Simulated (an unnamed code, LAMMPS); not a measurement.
**What do other settings change for glassy 96GeO2-4CaO (mol %) (71 atoms)?**

Density of this cell: 3.57 g/cm³. The cell holds 71 atoms: 23 Ge, 1 Ca and 47 O. Cell: a = 10.460 Å, b = 10.460 Å, c = 10.460 Å, α = 90.0°, β = 90.0°, γ = 90.0°. 71 atoms (23 Ge, 1 Ca, 47 O) placed at random at 3.67 g/cm³, melted at 4000 K for 10 ps at fixed volume with the Morse and Coulomb pair potential with partial charges (Pedone, Malavasi, Menziani, Cormack and Segre, J. Phys. Chem. B 110, 11780 (2006)). Quenched from 2500 K to 300 K at 500 K/ps and fixed volume, held 10 ps at zero pressure.

Geometry: as in the input.

Reference run: Kohn-Sham DFT, PBE, PAW (set soft_2), plane waves (unnamed code), cutoff 420 eV, Γ point, fixed occupations.

```
r.m.s. force component                           : 1.289 eV/Å
pressure                                         : 5.492 GPa
gap (highest filled to lowest empty level) : 1.614 eV
SCF cycles                                       : 9
time                                             : 13 s on 4 threads of Intel Xeon 6975P-C (Granite Rapids), shared host
```

Variants, in no order:
A. charge +1 (smearing 0.025 eV, spin polarised)
B. dispersion D4
C. cutoff 200 eV
D. k-mesh 2×2×2
E. cutoff 300 eV

Q: Order the variants from the smallest to the largest r.m.s. change of the forces.

D, B, E, A, C.

| variant | Δ force, r.m.s. (meV/Å) | share of r.m.s. force (%) |
| --- | --- | --- |
| D. k-mesh 2×2×2 | 13.4 | 1.04 |
| B. dispersion D4 | 23.4 | 1.81 |
| E. cutoff 300 eV | 58.3 | 4.52 |
| A. charge +1 (smearing 0.025 eV, spin polarised) | 208 | 16.2 |
| C. cutoff 200 eV | 333 | 25.8 |

[Logs are printed without paths, hosts, clocks, repeated set-up lines and the standing remarks that a program may print on its own settings, such as how far it seeks lower states.]

[Hosts, paths, dates, database ids (printed as entryN), source tags and the programs' standing remarks are cut or masked in the printed files.]
